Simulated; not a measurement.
**Be_Al (0) in a 64-atom cell of AlP (F-43m)**

How does the lattice of AlP (F-43m) respond to Be_Al at charge 0, and which states lie at the filling edge? The model is a cell of 64 host atoms with 1 Al taken out and 1 Be put in.

Main program and level: unnamed code; plane-wave PAW DFT, PBE; relaxation and single points of a defect supercell.

## 1. The starting structure

The cell holds 64 atoms: 31 Al, 32 P and 1 Be. Cell: a = 11.014 Å, b = 11.014 Å, c = 11.014 Å, α = 90.0°, β = 90.0°, γ = 90.0°. It derives from AlP (space group F-43m). Nearest the centre at fractional (0.500, 0.500, 0.500): Be57 at 0.00 Å, P53 at 2.38 Å, P31 at 2.38 Å, P8 at 2.38 Å, P46 at 2.38 Å, Al28 at 3.89 Å, Al58 at 3.89 Å, Al27 at 3.89 Å.

Known beforehand: the electronic dielectric constant, 8.12, and the static one, 10.38, from a response run on this crystal (DFPT, PBE) at that run's own cell.

The cell's shortest repeat is 11.0 Å.

The run is spin-polarised, with the moment locked to 1 μB.

## 2. Geometry, PBE

Random displacements of about 0.05 Å break the site symmetry at the start, so that the relaxation can reach a distorted minimum if there is one. Forces are taken at the zone centre alone. The electron count is odd, so at least one spin is unpaired; this run locks the moment at 1 μB.

File q0_M1.relax_smeared/input.yaml:

```yaml
crystal:
  lattice:
    - [11.01411828, 0.0, 0.0]
    - [0.0, 0.0, -11.01411828]
    - [0.0, 11.01411828, 0.0]
  atoms:
    - { symbol: Al, position: [0.0, 0.0, 0.0] }
    - { symbol: Al, position: [0.0, 0.25, 0.25] }
    - { symbol: Al, position: [0.25, 0.0, 0.25] }
    - { symbol: Al, position: [0.25, 0.25, 0.0] }
    - { symbol: P, position: [0.125, 0.125, 0.375] }
    - { symbol: P, position: [0.125, 0.375, 0.125] }
    - { symbol: P, position: [0.375, 0.125, 0.125] }
    - { symbol: P, position: [0.375, 0.375, 0.375] }
    - { symbol: Al, position: [0.0, 0.0, 0.5] }
    - { symbol: Al, position: [0.0, 0.25, 0.75] }
    - { symbol: Al, position: [0.25, 0.0, 0.75] }
    - { symbol: Al, position: [0.25, 0.25, 0.5] }
    - { symbol: P, position: [0.125, 0.125, 0.875] }
    - { symbol: P, position: [0.125, 0.375, 0.625] }
    - { symbol: P, position: [0.375, 0.125, 0.625] }
    - { symbol: P, position: [0.375, 0.375, 0.875] }
    - { symbol: Al, position: [0.0, 0.5, 0.0] }
    - { symbol: Al, position: [0.0, 0.75, 0.25] }
    - { symbol: Al, position: [0.25, 0.5, 0.25] }
    - { symbol: Al, position: [0.25, 0.75, 0.0] }
    - { symbol: P, position: [0.125, 0.625, 0.375] }
    - { symbol: P, position: [0.125, 0.875, 0.125] }
    - { symbol: P, position: [0.375, 0.625, 0.125] }
    - { symbol: P, position: [0.375, 0.875, 0.375] }
    - { symbol: Al, position: [0.0, 0.5, 0.5] }
    - { symbol: Al, position: [0.0, 0.75, 0.75] }
    - { symbol: Al, position: [0.25, 0.5, 0.75] }
    - { symbol: Al, position: [0.25, 0.75, 0.5] }
    - { symbol: P, position: [0.125, 0.625, 0.875] }
    - { symbol: P, position: [0.125, 0.875, 0.625] }
    - { symbol: P, position: [0.375, 0.625, 0.625] }
    - { symbol: P, position: [0.375, 0.875, 0.875] }
    - { symbol: Al, position: [0.5, 0.0, 0.0] }
    - { symbol: Al, position: [0.5, 0.25, 0.25] }
    - { symbol: Al, position: [0.75, 0.0, 0.25] }
    - { symbol: Al, position: [0.75, 0.25, 0.0] }
    - { symbol: P, position: [0.625, 0.125, 0.375] }
    - { symbol: P, position: [0.625, 0.375, 0.125] }
    - { symbol: P, position: [0.875, 0.125, 0.125] }
    - { symbol: P, position: [0.875, 0.375, 0.375] }
    - { symbol: Al, position: [0.5, 0.0, 0.5] }
    - { symbol: Al, position: [0.5, 0.25, 0.75] }
    - { symbol: Al, position: [0.75, 0.0, 0.75] }
    - { symbol: Al, position: [0.75, 0.25, 0.5] }
    - { symbol: P, position: [0.625, 0.125, 0.875] }
    - { symbol: P, position: [0.625, 0.375, 0.625] }
    - { symbol: P, position: [0.875, 0.125, 0.625] }
    - { symbol: P, position: [0.875, 0.375, 0.875] }
    - { symbol: Al, position: [0.5, 0.5, 0.0] }
    - { symbol: Al, position: [0.5, 0.75, 0.25] }
    - { symbol: Al, position: [0.75, 0.5, 0.25] }
    - { symbol: Al, position: [0.75, 0.75, 0.0] }
    - { symbol: P, position: [0.625, 0.625, 0.375] }
    - { symbol: P, position: [0.625, 0.875, 0.125] }
    - { symbol: P, position: [0.875, 0.625, 0.125] }
    - { symbol: P, position: [0.875, 0.875, 0.375] }
    - { symbol: Be, position: [0.5, 0.5, 0.5] }
    - { symbol: Al, position: [0.5, 0.75, 0.75] }
    - { symbol: Al, position: [0.75, 0.5, 0.75] }
    - { symbol: Al, position: [0.75, 0.75, 0.5] }
    - { symbol: P, position: [0.625, 0.625, 0.875] }
    - { symbol: P, position: [0.625, 0.875, 0.625] }
    - { symbol: P, position: [0.875, 0.625, 0.625] }
    - { symbol: P, position: [0.875, 0.875, 0.875] }
  host:
    repeats: [2, 2, 2]
    atoms:
      - { symbol: Al, position: [0.0, 0.0, 0.0] }
      - { symbol: Al, position: [0.0, 0.5, 0.5] }
      # ... 6 more atoms of the perfect host
basis:
  ecutwfc: 420
  xc_grid: 2
hamiltonian:
  xc: pbe
kpoints:
  mp_grid: { grid: [1, 1, 1] }
magnetization:
  spin_polarized: true
  initial_magnetization: 1
  spin_locking: { lock_magnetization: hard }
scf:
  occupations: { method: fermi_dirac, width: 0.01 }
  max_iter: 60
output:
  forces: true
  charged_corrections:
    epsilon: 8.12
    static_epsilon: 10.38
    defect_position: [0.5, 0.5, 0.5]
relax:
  f_tol: 0.01
  max_steps: 80
  random_displacement: { amplitude: 0.05, seed: 7095 }
checkpoint:
  write: "../q0_M1.relax_smeared.run"
  compress: false
  write_wavefunctions: true
  write_every: 100000
```

Started as:

```
> dft run input.yaml --threads 4 --pin off --max-ram 9420MiB --backend cpu --events-out ev --progress --plain --runs-dir out
```

Numbers of over 12 decimals in the logs are rounded to 6 here.

Output:

```text
[... repeated set-up lines and file paths are left out, and long positions are rounded to six places ...]
Engine: dft, aarch64-unknown-linux-gnu
Pseudopotentials: kind: paw
Pseudopotential: Al, paw, valence charge 3, recommended cutoff 420 eV (normal), Al.paw
Pseudopotential: P, paw, valence charge 5, recommended cutoff 420 eV (normal), P.paw
Pseudopotential: Be, paw, valence charge 2, recommended cutoff 420 eV (normal), Be.paw
Functional definition: PBE
  parameter kappa = 0.804
  parameter beta = 0.066725
  exchange = pbe_x(kappa = kappa, mu = beta*pi^2/3)
  correlation = pbe_c(beta = beta)
Crystal: 64 atoms, lattice volume = 1336.132 Å³
Basis set: ecut = 420 eV, 26001 PW (Γ), exchange–correlation on 150×150×150 points (8 copies of the dense FFT grid, shifted against one another)
Bands: 192, of which v1, the nominal top of the filled ones, is band 128 counted from 1 (127 counted from 0)
Symmetry: 1 space group operations
k-points: 1
Non-local potential: Al, projectors of the file, l = 0: 2, l = 1: 2, l = 2: 1
Non-local potential: P, projectors of the file, l = 0: 2, l = 1: 2, l = 2: 2
Non-local potential: Be, projectors of the file, l = 0: 2, l = 1: 2, l = 2: 1
PAW form: soft (Blöchl's): semilocal exchange-correlation on the pseudo side does not see the compensation charge
PAW one-centre angular grid: Al, 110 points (default); XC on 64 Gauss nodes
PAW one-centre angular grid: P, 110 points (default); XC on 64 Gauss nodes
PAW one-centre angular grid: Be, 110 points (default); XC on 64 Gauss nodes
Initial density: superposition of atomic densities (chi_scale 0.1, normalization cell)
Starting moments: Σ|m| = 1 μB on 64 of 64 sites
Initial wavefunctions: pseudopotential atomic-orbital guess
Functional: x = pbe(κ = 0.804, μ = 0.219515), c = pbe(β = 0.066725)
SCF iter   1: F=—  HF=-40982.899815 eV  |F-HF|=—  |Δ(HF+E_count)|=         —  Δρ=2.37e-2 (↑2.37e-2 ↓2.32e-2)  dr2=4.18e1  dr2_m=3.20e-3  M=1.000 μB ∫|m|=1.001 μB  β_m=0.30  ethr=3.10e-3  ⟨swp⟩=9.0  Hψ=2132  notcnv=0  defer=75
preconditioner: auto → Kerker (q_TF=auto, 2.070 Å⁻¹)  [metal: Δε(μ)=0.001 eV  Ē_g=8.736 eV  σ=0.010 eV  W_gap=0.04  n_scr=202 (ndim 8)  ℏωp=16.2 eV  f_vac=0.000  D(μ)=51.08/eV (n_scr^D=436)]
spin=Collinear: Kerker preconditioning applied to the charge; magnetization (m = ρ↑ − ρ↓) channel mixes plain (no charge-response kernel on spin).
SCF iter   2: F=—  HF=-40977.342476 eV  |F-HF|=—  |Δ(HF+E_count)|=    5.56e0  Δρ=1.77e-2 (↑1.77e-2 ↓1.73e-2)  dr2=2.25e1  dr2_m=1.69e-3  M=1.000 μB ∫|m|=1.004 μB  β_m=0.65  ethr=3.10e-3  ⟨swp⟩=2.0  Hψ=696  notcnv=0  defer=94
SCF iter   3: F=—  HF=-40971.471933 eV  |F-HF|=—  |Δ(HF+E_count)|=    5.87e0  Δρ=2.57e-3 (↑2.57e-3 ↓2.56e-3)  dr2=4.51e-1  dr2_m=1.21e-4  M=1.000 μB ∫|m|=1.055 μB  β_m=0.82  ethr=3.10e-3  ⟨swp⟩=2.0  Hψ=536  notcnv=0  defer=94
SCF iter   4: F=—  HF=-40971.611634 eV  |F-HF|=—  |Δ(HF+E_count)|=   1.40e-1  Δρ=6.96e-4 (↑6.91e-4 ↓6.96e-4)  dr2=4.74e-2  dr2_m=3.34e-5  M=1.000 μB ∫|m|=1.065 μB  β_m=0.91  ethr=1.77e-4  ⟨swp⟩=2.0  Hψ=598  notcnv=0  defer=116
SCF iter   5: F=—  HF=-40971.652483 eV  |F-HF|=—  |Δ(HF+E_count)|=   4.08e-2  Δρ=1.90e-4 (↑1.90e-4 ↓1.90e-4)  dr2=4.05e-3  dr2_m=4.30e-6  M=1.000 μB ∫|m|=1.065 μB  β_m=0.95  ethr=1.86e-5  ⟨swp⟩=3.0  Hψ=548  notcnv=0  defer=116
SCF iter   6: F=—  HF=-40971.654182 eV  |F-HF|=—  |Δ(HF+E_count)|=   1.70e-3  Δρ=4.39e-5 (↑4.25e-5 ↓4.39e-5)  dr2=5.27e-4  dr2_m=4.02e-7  M=1.000 μB ∫|m|=1.064 μB  β_m=0.98  ethr=1.59e-6  ⟨swp⟩=2.0  Hψ=536  notcnv=0  defer=116
SCF iter   7: F=—  HF=-40971.653551 eV  |F-HF|=—  |Δ(HF+E_count)|=   6.32e-4  Δρ=1.59e-5 (↑1.59e-5 ↓1.58e-5)  dr2=1.56e-4  dr2_m=1.17e-8  M=1.000 μB ∫|m|=1.064 μB  β_m=0.99  ethr=2.06e-7  ⟨swp⟩=3.0  Hψ=579  notcnv=0  defer=116
SCF iter   8: F=—  HF=-40971.653540 eV  |F-HF|=—  |Δ(HF+E_count)|=   1.05e-5  Δρ=8.49e-6 (↑7.83e-6 ↓8.49e-6)  dr2=1.30e-5  dr2_m=2.82e-8  M=1.000 μB ∫|m|=1.064 μB  β_m=0.99  ethr=6.11e-8  ⟨swp⟩=2.0  Hψ=407  notcnv=0  defer=116
SCF iter   9: F=-40971.653539 eV  HF=-40971.653539 eV  |F-HF|=2.38e-7  |Δ(HF+E_count)|=   1.06e-6  Δρ=2.26e-6 (↑1.99e-6 ↓2.26e-6)  dr2=8.92e-7  dr2_m=3.58e-9  M=1.000 μB ∫|m|=1.064 μB  ethr=9.80e-10  ⟨swp⟩=4.0  Hψ=1048  notcnv=0
SCF 1 converged in 9 iterations: F = -40971.653539 eV  dr2 = 8.92e-7
  greatest PAW one-centre occupation: 0.778 electrons in one spin orbital (limit 2), on the P atom at site 54 (counted from 0), in its partial waves of l = 0
relax step   1: F+E_penalty+E_count = -40971.65353892 eV  Δ(F+E_penalty+E_count) = +0.000e0 eV  max|allowed force component| = 9.865e-1 eV/Å  Δτ_max = 0.0000 Å  (9 SCF iters, dr2 threshold 2.50e-6 eV, accepted)
[... the SCF cycles and remarks between the steps are left out from here to the last step ...]
relax step   2: F+E_penalty+E_count = -40972.61570611 eV  Δ(F+E_penalty+E_count) = -9.622e-1 eV  max|allowed force component| = 3.384e-1 eV/Å  Δτ_max = 0.1566 Å  (6 SCF iters, dr2 threshold 6.08e-5 eV, accepted)
relax step   3: F+E_penalty+E_count = -40972.70088280 eV  Δ(F+E_penalty+E_count) = -8.518e-2 eV  max|allowed force component| = 3.421e-2 eV/Å  Δτ_max = 0.0341 Å  (6 SCF iters, dr2 threshold 7.16e-6 eV, accepted)
relax step   4: F+E_penalty+E_count = -40972.70230170 eV  Δ(F+E_penalty+E_count) = -1.419e-3 eV  max|allowed force component| = 1.569e-2 eV/Å  Δτ_max = 0.0067 Å  (8 SCF iters, accepted)
relax step   5: F+E_penalty+E_count = -40972.70263612 eV  Δ(F+E_penalty+E_count) = -3.344e-4 eV  max|allowed force component| = 1.689e-2 eV/Å  Δτ_max = 0.0026 Å  (6 SCF iters, accepted)
relax step   6: F+E_penalty+E_count = -40972.70303037 eV  Δ(F+E_penalty+E_count) = -3.942e-4 eV  max|allowed force component| = 2.491e-2 eV/Å  Δτ_max = 0.0024 Å  (6 SCF iters, accepted)
relax step   7: F+E_penalty+E_count = -40972.66277003 eV  Δ(F+E_penalty+E_count) = +4.026e-2 eV  max|allowed force component| = 1.670e-1 eV/Å  Δτ_max = 0.0436 Å  (7 SCF iters, dr2 threshold 6.20e-7 eV, rejected (line search))
relax step   8: F+E_penalty+E_count = -40972.70356966 eV  Δ(F+E_penalty+E_count) = -5.393e-4 eV  max|allowed force component| = 3.366e-2 eV/Å  Δτ_max = 0.0030 Å  (9 SCF iters, accepted)
relax step   9: F+E_penalty+E_count = -40972.66446979 eV  Δ(F+E_penalty+E_count) = +3.910e-2 eV  max|allowed force component| = 1.981e-1 eV/Å  Δτ_max = 0.0475 Å  (7 SCF iters, dr2 threshold 1.13e-6 eV, rejected (line search))
relax step  10: F+E_penalty+E_count = -40972.70406765 eV  Δ(F+E_penalty+E_count) = -4.980e-4 eV  max|allowed force component| = 2.957e-2 eV/Å  Δτ_max = 0.0039 Å  (9 SCF iters, accepted)
relax step  11: F+E_penalty+E_count = -40972.69315113 eV  Δ(F+E_penalty+E_count) = +1.092e-2 eV  max|allowed force component| = 2.194e-1 eV/Å  Δτ_max = 0.0415 Å  (7 SCF iters, dr2 threshold 6.75e-7 eV, rejected (line search))
relax step  12: F+E_penalty+E_count = -40972.70442225 eV  Δ(F+E_penalty+E_count) = -3.546e-4 eV  max|allowed force component| = 1.411e-2 eV/Å  Δτ_max = 0.0047 Å  (8 SCF iters, accepted)
relax step  13: F+E_penalty+E_count = -40972.70444098 eV  Δ(F+E_penalty+E_count) = -1.874e-5 eV  max|allowed force component| = 1.154e-2 eV/Å  Δτ_max = 0.0044 Å  (6 SCF iters, accepted)
SCF iter   1: F=—  HF=-40972.705139 eV  |F-HF|=—  |Δ(HF+E_count)|=         —  Δρ=3.19e-5 (↑2.24e-5 ↓3.19e-5)  dr2=5.23e-5  dr2_m=1.22e-6  M=1.000 μB ∫|m|=1.073 μB  β_m=0.30  ethr=2.71e-7  ⟨swp⟩=4.0  Hψ=882  notcnv=0  defer=116
SCF iter   2: F=—  HF=-40972.704498 eV  |F-HF|=—  |Δ(HF+E_count)|=   6.41e-4  Δρ=2.25e-5 (↑1.58e-5 ↓2.25e-5)  dr2=2.22e-5  dr2_m=6.40e-7  M=1.000 μB ∫|m|=1.073 μB  β_m=0.60  ethr=2.05e-8  ⟨swp⟩=2.0  Hψ=529  notcnv=0  defer=116
SCF iter   3: F=—  HF=-40972.704495 eV  |F-HF|=—  |Δ(HF+E_count)|=   3.41e-6  Δρ=3.67e-6 (↑2.99e-6 ↓3.67e-6)  dr2=5.73e-7  dr2_m=2.59e-8  M=1.000 μB ∫|m|=1.073 μB  β_m=0.78  ethr=8.69e-9  ⟨swp⟩=2.0  Hψ=469  notcnv=0  defer=116
iter 4 did not close the SCF: its close was put off for a magnetic moment that had not settled (scf_convergence_deferred on its scf_iter line)
SCF iter   4: F=-40972.704495 eV  HF=-40972.704495 eV  |F-HF|=1.30e-8  |Δ(HF+E_count)|=   6.67e-8  Δρ=8.57e-7 (↑6.91e-7 ↓8.57e-7)  dr2=5.01e-8  dr2_m=1.77e-9  M=1.000 μB ∫|m|=1.073 μB  β_m=0.80  ethr=3.92e-11  ⟨swp⟩=5.0  Hψ=1146  notcnv=0
SCF iter   5: F=-40972.704495 eV  HF=-40972.704495 eV  |F-HF|=1.34e-9  |Δ(HF+E_count)|=   5.74e-9  Δρ=2.64e-7 (↑2.07e-7 ↓2.64e-7)  dr2=3.70e-9  dr2_m=2.10e-10  M=1.000 μB ∫|m|=1.073 μB  ethr=1.96e-11  ⟨swp⟩=2.0  Hψ=1109  notcnv=0
SCF 14 converged in 5 iterations: F = -40972.704495 eV  dr2 = 3.70e-9
relax step  14: F+E_penalty+E_count = -40972.70449477 eV  Δ(F+E_penalty+E_count) = -5.379e-5 eV  max|allowed force component| = 1.449e-3 eV/Å  Δτ_max = 0.0015 Å  (5 SCF iters, accepted)
NSCF: frozen V_eff on 1 k-points
the band table was solved once a step of the walk had ended and its energy, with any forces and stress, was formed, with the checks that follow a solve (2482 applications of the Hamiltonian). They found nothing against the state; [...]
SCF converged after 5 iterations
Magnetization: 1.0000 μB (128.0000 up, 127.0000 down)
Absolute magnetization: 1.0754 μB (∫|ρ↑−ρ↓|, with the PAW one-centre terms)
Spin contamination: 0.0004 ħ² per cell (⟨S²⟩ above its minimum at these occupations)
Per-site moments (μB) at R_I (Å): [(0.00137455, 0.983083), (0.00115672, 0.982460), (0.00115682, 0.982427), [... 61 left out ...]
Free energy (F): -40972.704495 eV
Harris-Foulkes:  -40972.704495 eV  (|F-HF|=1.34e-9)
Internal energy: -40972.697477 eV  (E = F + TS)
E sigma→0 (E₀):  -40972.700986 eV
Entropy (-TS):   -0.007018 eV (-0.110 meV/atom)
Fermi energy:    4.843691 (↑ 5.601959, ↓ 4.841286) eV
--- Per-component energies (eV) ---
  E_band       = 103.626312
  E_kinetic    = 2979.026798
  E_local      = -2706.555591  (includes V_loc(G=0)·N_el)
  E_nonlocal   = 1412.254561
  E_hartree    = 818.519030
  E_xc         = -3218.389542
  E_vxc        = -2859.606357  (∫ρ·V_xc dr)
  E_paw        = -32770.032467  (= ΣΔE_a)
  E_vpaw       = -358.531135  (= ΣTr[D̂ρ^β])
  E_aug_tail   = 0.000030  (compensation charges beyond the density's cutoff)
  E_ewald      = -7487.520296
  E_smearing   = -0.007018  (= −TS)
  E_closure    = 0.000000  (closes the sum)
  Σ components = -40972.704495   (vs F -40972.704495, Δ=0.00e0)
--- Forces (eV/Å), atoms counted from 1 ---
  atom   1  Al    -0.00009956    -0.00045366     0.00027310
  atom   2  Al    -0.00027185     0.00072621     0.00003278
  [... 5 atoms left out ...]
  atom   8  P     -0.00047174    -0.00064017     0.00017204
  [... 3 atoms left out ...]
  atom  12  Al     0.00015542     0.00071433     0.00023771
  [... 6 atoms left out ...]
  atom  19  Al    -0.00000768     0.00073395    -0.00038290
  [... 7 atoms left out ...]
  atom  27  Al     0.00038312    -0.00055657    -0.00017510
  [... 3 atoms left out ...]
  atom  31  P     -0.00001378     0.00007709    -0.00056222
  [... 10 atoms left out ...]
  atom  42  Al    -0.00040261    -0.00009550     0.00050751
  [... 3 atoms left out ...]
  atom  46  P      0.00124766     0.00123552     0.00119625
  [... 6 atoms left out ...]
  atom  53  P      0.00006107    -0.00048871    -0.00081913
  [... 3 atoms left out ...]
  atom  57  Be    -0.00144817    -0.00046441    -0.00131918
  [... 2 atoms left out ...]
  atom  60  Al    -0.00075780    -0.00018857     0.00025703
  [... 4 atoms left out ...]
  max |Σ_I F_I| component: 3.16e-5 eV/Å
--- Band table (eV) ---
  k-point 0 ↑: bands = ["-6.5785", "-5.7443", "-5.7442", "-5.7287", [... 184 left out ...] "10.7076", "10.7868", "10.7868", "10.7972"]
  k-point 0 ↓: bands = ["-6.5592", "-5.7244", "-5.7243", "-5.7065", [... 184 left out ...] "10.7210", "10.8002", "10.8002", "10.8040"]
--- Relaxed structure (14 steps of the walk, 11 accepted, 0 SCFs on fresh bases) ---
  F+E_penalty+E_count = -40972.70449477 eV   max|allowed force component| = 1.449e-3 eV/Å
  atoms:
    - { symbol: Al, position: [0.000160, 0.000860, -0.000352] }
    - { symbol: Al, position: [0.000342, 0.251351, 0.250132] }
    [... 5 atoms left out ...]
    - { symbol: P, position: [0.382304, 0.383006, 0.381795] }
    [... 3 atoms left out ...]
    - { symbol: Al, position: [0.253856, 0.254563, 0.498252] }
    [... 6 atoms left out ...]
    - { symbol: Al, position: [0.253860, 0.499469, 0.253344] }
    [... 7 atoms left out ...]
    - { symbol: Al, position: [0.253769, 0.502756, 0.746275] }
    [... 3 atoms left out ...]
    - { symbol: P, position: [0.382107, 0.617582, 0.616373] }
    [... 10 atoms left out ...]
    - { symbol: Al, position: [0.502064, 0.254481, 0.746271] }
    [... 3 atoms left out ...]
    - { symbol: P, position: [0.616882, 0.382820, 0.616365] }
    [... 6 atoms left out ...]
    - { symbol: P, position: [0.616893, 0.617584, 0.381599] }
    [... 3 atoms left out ...]
    - { symbol: Be, position: [0.501371, 0.502039, 0.500837] }
    [... 2 atoms left out ...]
    - { symbol: Al, position: [0.746582, 0.747275, 0.497652] }
    [... 4 atoms left out ...]
```

Wall time 2.9 min (4 threads of Arm Neoverse V2, shared host); peak memory 1.7 GiB; 11 min of CPU time.

The steps of the relaxation:

```tsv
step	energy less that of the first step (eV)	largest force component (eV/Å)
1	0.0000	0.9865
2	-0.9622	0.3384
3	-1.0473	0.0342
4	-1.0488	0.0157
5	-1.0491	0.0169
6	-1.0495	0.0249
7	-1.0092	0.1670
8	-1.0500	0.0337
9	-1.0109	0.1981
10	-1.0505	0.0296
11	-1.0396	0.2194
12	-1.0509	0.0141
13	-1.0509	0.0115
14	-1.0510	0.0014
```

Relaxation steps 7, 9, 11 were tried and not accepted.

The atoms that moved most (Å, from the sites as typed, ahead of the random displacement, the mean shift of all atoms taken out):

```tsv
atom	dx	dy	dz	length
P46	-0.089	-0.089	-0.078	0.149
P53	-0.089	0.078	0.089	0.149
P31	0.078	-0.089	0.089	0.149
P8	0.080	0.081	-0.080	0.139
Al34	-0.014	0.043	-0.043	0.062
Al12	0.042	-0.014	-0.043	0.062
Al19	0.043	0.042	0.014	0.062
Al42	0.023	-0.035	-0.042	0.059
```

The largest force component ends at 0.0014 eV/Å, within the tolerance of 0.01 eV/Å. The energy fell by 1.05 eV, counted from the randomly displaced start.

Neighbours of Be57 at the end:

```tsv
atom	distance (Å)
P46	2.228
P53	2.228
P31	2.228
P8	2.271
Al59	3.820
Al60	3.820
Al58	3.820
Al44	3.839
Al42	3.840
Al51	3.840
Al50	3.840
Al27	3.840
Al28	3.840
Al34	3.855
Al12	3.855
Al19	3.855
```

[end of part 1 of 3]

[Logs are printed without paths, hosts, clocks, repeated set-up lines and the standing remarks that a program may print on its own settings, such as how far it seeks lower states.]

[Hosts, paths, dates, database ids (printed as entryN), source tags and the programs' standing remarks are cut or masked in the printed files.]

[A defect's name tells the site on which it was built; relaxed atoms can leave that site.]

[For some hosts the program warned that the k-mesh of the response run may be too coarse for force constants and the static dielectric constant; such warnings are not shown here.]
